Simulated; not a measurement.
**LiFePO4: paramagnetic NMR shifts**

Wanted: contact shifts and dipolar anisotropies of 7Li, 31P and 17O in paramagnetic LiFePO4 at 320 K.

Method: DFT, PBEsol+U, plane-wave PAW, default files (PAW set soft_2), collinear spin, scalar-relativistic.

## 1. Starting point

Symmetry: P2_12_12_1, No. 19, orthorhombic system. Conventional cell: a = 4.764 Å, b = 6.915 Å, c = 9.541 Å, α = 90.00°, β = 90.00°, γ = 90.00°. Fe has 5 O at 1.98 to 2.45 Å nearest. Nearest to P lie 4 O at 1.54 to 1.57 Å. O has 1 P at 1.57 Å and 2 Fe at 2.00 to 2.15 Å nearest. Nearest to O lie 1 P at 1.54 Å and 2 Li at 1.90 to 1.96 Å and 1 Fe at 2.45 Å. Nearest to O lie 1 P at 1.54 Å and 1 Li at 1.97 Å and 1 Fe at 2.03 Å. O has 1 P at 1.55 Å and 1 Fe at 1.98 Å and 1 Li at 1.99 Å nearest. Farther neighbours and most contacts between anions are not listed.

The cell is a computed entry of the Materials Project; it need not be the form that is stable at ambient conditions. The atoms were relaxed beforehand at this level of theory at fixed cell, with all moments parallel.

## 2. The ferromagnetic state

With all Fe moments parallel, the spin density at each nucleus is that of the fully magnetised paramagnet. A Hubbard U holds the open shell closer to the ion than the plain functional does, which changes how much spin reaches the ligands.

The input, input.yaml:

```yaml
crystal:
  lattice:
    - [4.763527, 0.0, 0.0]
    - [0.0, 6.915406, 0.0]
    - [0.0, 0.0, 9.541247]
  atoms:
    - { symbol: Fe, position: [0.8520550616, 0.7235746266, 0.8724647491], spin: 4.0 }
    - { symbol: Fe, position: [0.1479449384, 0.2235746266, 0.6275352509], spin: 4.0 }
    - { symbol: Fe, position: [0.6479449384, 0.2764253734, 0.3724647491], spin: 4.0 }
    - { symbol: Fe, position: [0.3520550616, 0.7764253734, 0.1275352509], spin: 4.0 }
    - { symbol: P, position: [0.3796843011, 0.9973410498, 0.8362399059] }
    - { symbol: P, position: [0.6203156989, 0.4973410498, 0.6637600941] }
    - { symbol: P, position: [0.1203156989, 0.0026589502, 0.3362399059] }
    - { symbol: P, position: [0.8796843011, 0.5026589502, 0.1637600941] }
    - { symbol: O, position: [0.242087184, 0.8183113437, 0.9107300828] }
    - { symbol: O, position: [0.2300540515, 0.1849637633, 0.8795895617] }
    - { symbol: O, position: [0.690462097, 0.9951383201, 0.8803940836] }
    - { symbol: O, position: [0.6589169289, 0.4785474035, 0.8248507381] }
    - { symbol: O, position: [0.3410830711, 0.9785474035, 0.6751492619] }
    - { symbol: O, position: [0.309537903, 0.4951383201, 0.6196059164] }
    - { symbol: O, position: [0.7699459485, 0.6849637633, 0.6204104383] }
    - { symbol: O, position: [0.757912816, 0.3183113437, 0.5892699172] }
    - { symbol: O, position: [0.257912816, 0.1816886563, 0.4107300828] }
    - { symbol: O, position: [0.2699459485, 0.8150362367, 0.3795895617] }
    - { symbol: O, position: [0.809537903, 0.0048616799, 0.3803940836] }
    - { symbol: O, position: [0.8410830711, 0.5214525965, 0.3248507381] }
    - { symbol: O, position: [0.1589169289, 0.0214525965, 0.1751492619] }
    - { symbol: O, position: [0.190462097, 0.5048616799, 0.1196059164] }
    - { symbol: O, position: [0.7300540515, 0.3150362367, 0.1204104383] }
    - { symbol: O, position: [0.742087184, 0.6816886563, 0.0892699172] }
    - { symbol: Li, position: [0.4347403325, 0.3721938355, 0.9827934596] }
    - { symbol: Li, position: [0.5652596675, 0.8721938355, 0.5172065404] }
    - { symbol: Li, position: [1.0652596675, 0.6278061645, 0.4827934596] }
    - { symbol: Li, position: [-0.0652596675, 0.1278061645, 0.0172065404] }
magnetization:
  spin_polarized: true
kpoints:
  mp_grid: { grid: [5, 4, 3] }
scf:
  lower_state_search: "off"
  occupations: { method: fermi_dirac, width: 0.02 }
hamiltonian:
  xc: pbesol
  hubbard: [{ species: Fe, l: d, u_eff: 4 }]
output:
  efg:
    contact_densities: true
    quadrupole_moments_barn: { O: -0.02558, Li: -0.0401 }
  forces: false
  write_density: true
  write_potential: true
  elf: true
  volumetric_format: npy
```

Command:

```console
$ dft run input.yaml --threads 4 --pin off --max-ram 16384MiB --backend cpu --events-out ev --progress --plain --runs-dir out
```

Numbers of over 12 decimals in the logs are rounded to 6 here.

Log:

```text
[a pick of lines, long numbers rounded; other set-up, energy and force rows are left out]
Functional definition: PBEsol
Crystal: 28 atoms, lattice volume = 314.305 Å³
Basis set: ecut = 420 eV, 6119 PW (Γ)
Symmetry: 4 space group operations
Magnetic group: BNS 19.25 (UNI 123), of the structure as read, at distance tolerance 6.8e-5 Å
k-points: 18 of 60 (time reversal used)
Functional: x = pbesol(κ = 0.804, μ = 0.123457), c = pbesol(β = 0.046)
SCF iter   1: F=—  HF=-30578.647051 eV  |F-HF|=—  |Δ(HF+E_count)|=         —  Δρ=2.95e-1 (↑7.84e-2 ↓2.95e-1)  dr2=4.61e2  dr2_m=3.78e1  M=6.091 μB ∫|m|=6.169 μB  β_m=0.30  ethr=3.10e-3  ⟨swp⟩=6.8  Hψ=20977  notcnv=0  defer=140
preconditioner: auto → Kerker (q_TF=auto, 2.513 Å⁻¹)  [metal: Δε(μ)=0.001 eV  Ē_g=14.694 eV  σ=0.020 eV  W_gap=0.01  n_scr=76 (ndim 8)  ℏωp=25.8 eV  f_vac=0.005  D(μ)=29.57/eV (n_scr^D=374)]
SCF iter   2: F=—  HF=-30554.672139 eV  |F-HF|=—  |Δ(HF+E_count)|=    2.40e1  Δρ=6.28e-2 (↑6.17e-2 ↓6.28e-2)  dr2=3.27e1  dr2_m=2.92e-1  M=16.000 μB ∫|m|=16.035 μB  β_m=0.30  ethr=3.10e-3  ⟨swp⟩=4.1  Hψ=10689  notcnv=0  defer=898
SCF iter   3: F=—  HF=-30548.288916 eV  |F-HF|=—  |Δ(HF+E_count)|=    6.38e0  Δρ=3.95e-2 (↑3.22e-2 ↓3.95e-2)  dr2=1.12e1  dr2_m=3.86e-1  M=16.000 μB ∫|m|=16.021 μB  β_m=0.30  ethr=3.10e-3  ⟨swp⟩=2.6  Hψ=9411  notcnv=0  defer=905
SCF iter   4: F=—  HF=-30547.775217 eV  |F-HF|=—  |Δ(HF+E_count)|=   5.14e-1  Δρ=3.86e-2 (↑1.89e-2 ↓3.86e-2)  dr2=5.12e0  dr2_m=8.30e-1  M=16.000 μB ∫|m|=16.022 μB  β_m=0.63  ethr=3.10e-3  ⟨swp⟩=2.7  Hψ=8285  notcnv=0  defer=911
SCF iter   5: F=—  HF=-30550.405787 eV  |F-HF|=—  |Δ(HF+E_count)|=    2.63e0  Δρ=1.65e-2 (↑8.94e-3 ↓1.65e-2)  dr2=1.21e0  dr2_m=1.32e-1  M=16.000 μB ∫|m|=16.026 μB  β_m=0.81  ethr=2.67e-3  ⟨swp⟩=3.2  Hψ=7918  notcnv=0  defer=903
SCF iter   6: F=—  HF=-30550.876965 eV  |F-HF|=—  |Δ(HF+E_count)|=   4.71e-1  Δρ=7.49e-3 (↑4.62e-3 ↓7.49e-3)  dr2=4.04e-1  dr2_m=2.22e-2  M=16.000 μB ∫|m|=16.032 μB  β_m=0.88  ethr=6.30e-4  ⟨swp⟩=3.1  Hψ=6769  notcnv=0  defer=904
SCF iter   7: F=—  HF=-30550.929321 eV  |F-HF|=—  |Δ(HF+E_count)|=   5.24e-2  Δρ=2.27e-3 (↑1.56e-3 ↓2.27e-3)  dr2=5.38e-2  dr2_m=2.42e-3  M=16.000 μB ∫|m|=16.030 μB  β_m=0.94  ethr=2.10e-4  ⟨swp⟩=2.8  Hψ=6932  notcnv=0  defer=906
SCF iter   8: F=—  HF=-30550.949161 eV  |F-HF|=—  |Δ(HF+E_count)|=   1.98e-2  Δρ=1.71e-3 (↑8.65e-4 ↓1.71e-3)  dr2=1.78e-2  dr2_m=1.57e-3  M=16.000 μB ∫|m|=16.029 μB  β_m=0.97  ethr=2.80e-5  ⟨swp⟩=3.4  Hψ=7508  notcnv=0  defer=906
SCF iter   9: F=—  HF=-30550.967049 eV  |F-HF|=—  |Δ(HF+E_count)|=   1.79e-2  Δρ=1.57e-3 (↑9.37e-4 ↓1.57e-3)  dr2=1.04e-2  dr2_m=1.12e-3  M=16.000 μB ∫|m|=16.029 μB  β_m=0.97  ethr=9.29e-6  ⟨swp⟩=3.0  Hψ=7447  notcnv=0  defer=906
SCF iter  10: F=—  HF=-30550.977538 eV  |F-HF|=—  |Δ(HF+E_count)|=   1.05e-2  Δρ=1.25e-3 (↑3.52e-4 ↓1.25e-3)  dr2=2.59e-3  dr2_m=1.04e-3  M=16.000 μB ∫|m|=16.029 μB  β_m=0.99  ethr=5.42e-6  ⟨swp⟩=2.5  Hψ=7389  notcnv=0  defer=906
[...]
SCF iter  25: F=—  HF=-30551.066192 eV  |F-HF|=—  |Δ(HF+E_count)|=   6.98e-4  Δρ=5.28e-4 (↑2.05e-5 ↓5.28e-4)  dr2=2.13e-4  dr2_m=2.00e-4  M=16.000 μB ∫|m|=16.027 μB  β_m=0.91  ethr=9.37e-8  ⟨swp⟩=2.0  Hψ=8359  notcnv=0  defer=906
SCF iter  26: F=—  HF=-30551.067678 eV  |F-HF|=—  |Δ(HF+E_count)|=   1.49e-3  Δρ=5.15e-5 (↑2.87e-5 ↓5.15e-5)  dr2=1.04e-5  dr2_m=1.57e-6  M=16.000 μB ∫|m|=16.027 μB  β_m=1.00  ethr=9.37e-8  ⟨swp⟩=3.1  Hψ=9405  notcnv=0  defer=906
SCF iter  27: F=—  HF=-30551.068090 eV  |F-HF|=—  |Δ(HF+E_count)|=   4.12e-4  Δρ=1.36e-4 (↑1.33e-5 ↓1.36e-4)  dr2=1.86e-5  dr2_m=1.32e-5  M=16.000 μB ∫|m|=16.027 μB  β_m=0.80  ethr=5.42e-9  ⟨swp⟩=3.1  Hψ=9714  notcnv=0  defer=906
SCF iter  28: F=—  HF=-30551.067727 eV  |F-HF|=—  |Δ(HF+E_count)|=   3.63e-4  Δρ=2.83e-4 (↑2.45e-5 ↓2.83e-4)  dr2=6.31e-5  dr2_m=5.75e-5  M=16.000 μB ∫|m|=16.027 μB  β_m=1.00  ethr=5.42e-9  ⟨swp⟩=4.1  Hψ=11974  notcnv=0  defer=906  recentre
SCF iter  29: F=—  HF=-30551.068217 eV  |F-HF|=—  |Δ(HF+E_count)|=   4.90e-4  Δρ=8.57e-5 (↑2.88e-5 ↓8.57e-5)  dr2=1.20e-5  dr2_m=4.69e-6  M=16.000 μB ∫|m|=16.027 μB  β_m=0.94  ethr=5.42e-9  ⟨swp⟩=4.1  Hψ=11926  notcnv=0  defer=906
SCF iter  30: F=—  HF=-30551.068214 eV  |F-HF|=—  |Δ(HF+E_count)|=   3.28e-6  Δρ=8.57e-5 (↑1.02e-5 ↓8.57e-5)  dr2=7.14e-6  dr2_m=5.22e-6  M=16.000 μB ∫|m|=16.027 μB  β_m=0.97  ethr=5.42e-9  ⟨swp⟩=2.1  Hψ=7378  notcnv=0  defer=906
SCF iter  31: F=—  HF=-30551.068254 eV  |F-HF|=—  |Δ(HF+E_count)|=   4.01e-5  Δρ=3.29e-5 (↑9.30e-6 ↓3.29e-5)  dr2=1.84e-6  dr2_m=7.31e-7  M=16.000 μB ∫|m|=16.027 μB  β_m=0.87  ethr=3.72e-9  ⟨swp⟩=3.1  Hψ=9705  notcnv=0  defer=906
SCF iter  32: F=—  HF=-30551.068258 eV  |F-HF|=—  |Δ(HF+E_count)|=   3.92e-6  Δρ=1.93e-5 (↑4.26e-6 ↓1.93e-5)  dr2=6.23e-7  dr2_m=2.56e-7  M=16.000 μB ∫|m|=16.027 μB  β_m=0.93  ethr=9.57e-10  ⟨swp⟩=2.1  Hψ=7587  notcnv=0  defer=906
SCF iter  33: F=—  HF=-30551.068260 eV  |F-HF|=—  |Δ(HF+E_count)|=   2.24e-6  Δρ=6.56e-6 (↑3.21e-6 ↓6.56e-6)  dr2=1.52e-7  dr2_m=2.26e-8  M=16.000 μB ∫|m|=16.027 μB  β_m=0.94  ethr=3.24e-10  ⟨swp⟩=3.0  Hψ=7832  notcnv=0  defer=906
[...]
electrostatic potential = -620.848566 V   contact ρ = 2142.824504 e/Å³   contact ρ_s (e/Å³): all electrons +0.246176, valence +0.286996
  atom  11  O  V_zz =    +7.985092   η = 0.5538   by run symmetry: allowed   C_q = -4.9390 MHz
            electrostatic potential = -620.547239 V   contact ρ = 2142.577554 e/Å³   contact ρ_s (e/Å³): all electrons +0.353535, valence +0.411471
  atom  12  O  V_zz =    +7.885501   η = 0.4219   by run symmetry: allowed   C_q = -4.8774 MHz
            electrostatic potential = -620.498952 V   contact ρ = 2142.731140 e/Å³   contact ρ_s (e/Å³): all electrons +0.259982, valence +0.330778
  atom  13  O  V_zz =    +7.885501   η = 0.4219   by run symmetry: allowed   C_q = -4.8774 MHz
            electrostatic potential = -620.498952 V   contact ρ = 2142.731140 e/Å³   contact ρ_s (e/Å³): all electrons +0.259982, valence +0.330778
  atom  14  O  V_zz =    +7.985092   η = 0.5538   by run symmetry: allowed   C_q = -4.9390 MHz
            electrostatic potential = -620.547239 V   contact ρ = 2142.577554 e/Å³   contact ρ_s (e/Å³): all electrons +0.353535, valence +0.411471
  atom  15  O  V_zz =    +7.669080   η = 0.3796   by run symmetry: allowed   C_q = -4.7435 MHz
            electrostatic potential = -620.848566 V   contact ρ = 2142.824504 e/Å³   contact ρ_s (e/Å³): all electrons +0.246176, valence +0.286996
  atom  16  O  V_zz =    +7.918095   η = 0.5751   by run symmetry: allowed   C_q = -4.8975 MHz
            electrostatic potential = -620.123514 V   contact ρ = 2142.399988 e/Å³   contact ρ_s (e/Å³): all electrons +0.742352, valence +0.839049
  atom  17  O  V_zz =    +7.918095   η = 0.5751   by run symmetry: allowed   C_q = -4.8975 MHz
            electrostatic potential = -620.123514 V   contact ρ = 2142.399988 e/Å³   contact ρ_s (e/Å³): all electrons +0.742352, valence +0.839049
  atom  18  O  V_zz =    +7.669080   η = 0.3796   by run symmetry: allowed   C_q = -4.7435 MHz
            electrostatic potential = -620.848566 V   contact ρ = 2142.824504 e/Å³   contact ρ_s (e/Å³): all electrons +0.246176, valence +0.286996
  atom  19  O  V_zz =    +7.985092   η = 0.5538   by run symmetry: allowed   C_q = -4.9390 MHz
            electrostatic potential = -620.547239 V   contact ρ = 2142.577554 e/Å³   contact ρ_s (e/Å³): all electrons +0.353535, valence +0.411471
  atom  20  O  V_zz =    +7.885501   η = 0.4219   by run symmetry: allowed   C_q = -4.8774 MHz
            electrostatic potential = -620.498952 V   contact ρ = 2142.731140 e/Å³   contact ρ_s (e/Å³): all electrons +0.259982, valence +0.330778
  atom  21  O  V_zz =    +7.885501   η = 0.4219   by run symmetry: allowed   C_q = -4.8774 MHz
            electrostatic potential = -620.498952 V   contact ρ = 2142.731140 e/Å³   contact ρ_s (e/Å³): all electrons +0.259982, valence +0.330778
  atom  22  O  V_zz =    +7.985092   η = 0.5538   by run symmetry: allowed   C_q = -4.9390 MHz
            electrostatic potential = -620.547239 V   contact ρ = 2142.577554 e/Å³   contact ρ_s (e/Å³): all electrons +0.353535, valence +0.411471
  atom  23  O  V_zz =    +7.669080   η = 0.3796   by run symmetry: allowed   C_q = -4.7435 MHz
            electrostatic potential = -620.848566 V   contact ρ = 2142.824504 e/Å³   contact ρ_s (e/Å³): all electrons +0.246176, valence +0.286996
  atom  24  O  V_zz =    +7.918095   η = 0.5751   by run symmetry: allowed   C_q = -4.8975 MHz
            electrostatic potential = -620.123514 V   contact ρ = 2142.399988 e/Å³   contact ρ_s (e/Å³): all electrons +0.742352, valence +0.839049
  atom  25  Li V_zz =    +0.159458   η = 0.7606   by run symmetry: allowed   C_q = -0.1546 MHz
            electrostatic potential = -169.405191 V   contact ρ = 93.038505 e/Å³   contact ρ_s (e/Å³): all electrons +0.002196, valence +0.002233
  atom  26  Li V_zz =    +0.159458   η = 0.7606   by run symmetry: allowed   C_q = -0.1546 MHz
            electrostatic potential = -169.405191 V   contact ρ = 93.038505 e/Å³   contact ρ_s (e/Å³): all electrons +0.002196, valence +0.002233
  atom  27  Li V_zz =    +0.159458   η = 0.7606   by run symmetry: allowed   C_q = -0.1546 MHz
            electrostatic potential = -169.405191 V   contact ρ = 93.038505 e/Å³   contact ρ_s (e/Å³): all electrons +0.002196, valence +0.002233
  atom  28  Li V_zz =    +0.159458   η = 0.7606   by run symmetry: allowed   C_q = -0.1546 MHz
            electrostatic potential = -169.405191 V   contact ρ = 93.038505 e/Å³   contact ρ_s (e/Å³): all electrons +0.002196, valence +0.002233
--- Band table (eV; the first three rows and the last of 36) ---
  k-point 0 ↑: bands = ["-82.1559", "-82.1558", "-82.1557", "-82.1557", "-49.3516", "-49.3516", "-49.3508", "-49.3507", "-47.9169", "-47.9169", "-47.9165", "-47.9165", "-47.7473", "-47.7473", "-47.7463", "-47.7463", "-36.7300", "-36.7300", "-36.7160", "-36.7160", "-15.5142", "-15.3812", "-15.2754", "-15.2744", "-13.2032", "-12.9921", "-12.9795", "-12.9731", "-12.7955", "-12.7482", "-12.7358", "-12.7354", "-12.5757",  [...]
  k-point 1 ↑: bands = ["-82.1558", "-82.1558", "-82.1557", "-82.1556", "-49.3516", "-49.3516", "-49.3508", "-49.3507", "-47.9169", "-47.9169", "-47.9165", "-47.9165", "-47.7473", "-47.7473", "-47.7463", "-47.7463", "-36.7300", "-36.7300", "-36.7160", "-36.7160", "-15.4866", "-15.4225", "-15.2700", "-15.2680", "-13.1630", "-13.0711", "-12.9622", "-12.9517", "-12.7856", "-12.7638", "-12.7318", "-12.7295", "-12.5675",  [...]
  k-point 2 ↑: bands = ["-82.1558", "-82.1558", "-82.1557", "-82.1556", "-49.3516", "-49.3516", "-49.3508", "-49.3507", "-47.9169", "-47.9169", "-47.9165", "-47.9165", "-47.7473", "-47.7473", "-47.7463", "-47.7463", "-36.7300", "-36.7300", "-36.7160", "-36.7160", "-15.4843", "-15.3622", "-15.3246", "-15.2777", "-13.1841", "-13.0471", "-12.9857", "-12.9512", "-12.7920", "-12.7581", "-12.7266", "-12.7250", "-12.5618",  [...]
  k-point 17 ↓: bands = ["-77.9975", "-77.9975", "-77.9974", "-77.9974", "-44.6219", "-44.6219", "-44.6215", "-44.6215", "-44.1364", "-44.1364", "-44.1359", "-44.1359", "-44.0613", "-44.0613", "-44.0606", "-44.0606", "-36.7242", "-36.7242", "-36.7199", "-36.7199", "-15.2179", "-15.2179", "-15.1747", "-15.1747", "-12.9453", "-12.9453", "-12.8644", "-12.8644", "-12.7582", "-12.7582", "-12.7275", "-12.7275", "-12.4602", [...]
Occupation matrices written to <dir>
[key lines of the parts left out:]
SCF converged after 34 iterations
Magnetization: 16.0000 μB (104.0000 up, 88.0000 down)
Free energy (F): -30551.068260 eV
Fermi energy:    7.388248 eV
```

It took 2.9 min on 4 threads of Arm Neoverse V2, shared host; peak memory 2 GiB.

The cell holds 16.00 μB on 4 Fe, so S = 2.00. The contact field is B = (2μ₀/3) μB ρ_s, 7.769 T for 1 e/Å³, and A_iso = γB/(2πS) sums over all ions. The valence part leaves out the polarisation of the shells that the files keep in the core (H has none; for Li and Na most or all inner electrons count as valence):

```tsv
site	atom	atoms in cell	links to Fe	field (T)	valence part (T)	A_iso (MHz)
Li	25	4	4 Fe through links of 103° (1), 113 to 121° (2) and 124° (1)	0.0171	0.0173	0.141
P	5	4	4 Fe through links of 84° (1), 102° (1), 111 to 116° (2) and 124° (1)	1.77	1.74	15.3
O(1)	9	4	bonded to 2 Fe at 2.00 to 2.15 Å	5.77	6.52	-16.7
O(2)	10	4	bonded to 1 Fe at 2.45 Å	1.91	2.23	-5.52
O(3)	11	4	bonded to 1 Fe at 2.03 Å	2.75	3.20	-7.93
O(4)	12	4	bonded to 1 Fe at 1.98 Å	2.02	2.57	-5.83
```

Spin density in the bc plane at fractional x = 0.159, with atoms of Fe and P and O within 0.2 Å of it.

Ten even steps from '0' (0.0 e/Å³) to '9' (7.0 e/Å³), each cell a mean:
```
0000000000000000000
0000000000000000000
0000000000000000000
0000000000000000000
0000000000000000000
0000000000000000000
0000000000000000000
0001210000000000000
0005950000000000000
0002530000000000000
0000000000000000000
0000000000000000000
0000000000000000000
0000000000000000000
0000000000000000000
0000000000000000000
0000000000000000000
0000000000000000000
0000000000000000000
0000000000000000000
0000000000000000000
0000000000000000000
0000000000000000000
0000000000000000000
```
Columns run along b (6.9 Å), rows up along c (9.5 Å). Atoms in or near the plane, at fractional coordinates: Fe at (0.22, 0.63), P at (0.00, 0.34), O at (0.02, 0.18), O at (0.50, 0.12).

(Continued in part 2 of 2.)

[Logs are printed without paths, hosts, clocks, repeated set-up lines and the standing remarks that a program may print on its own settings, such as how far it seeks lower states.]

[Hosts, paths, dates, database ids (printed as entryN), source tags and the programs' standing remarks are cut or masked in the printed files.]
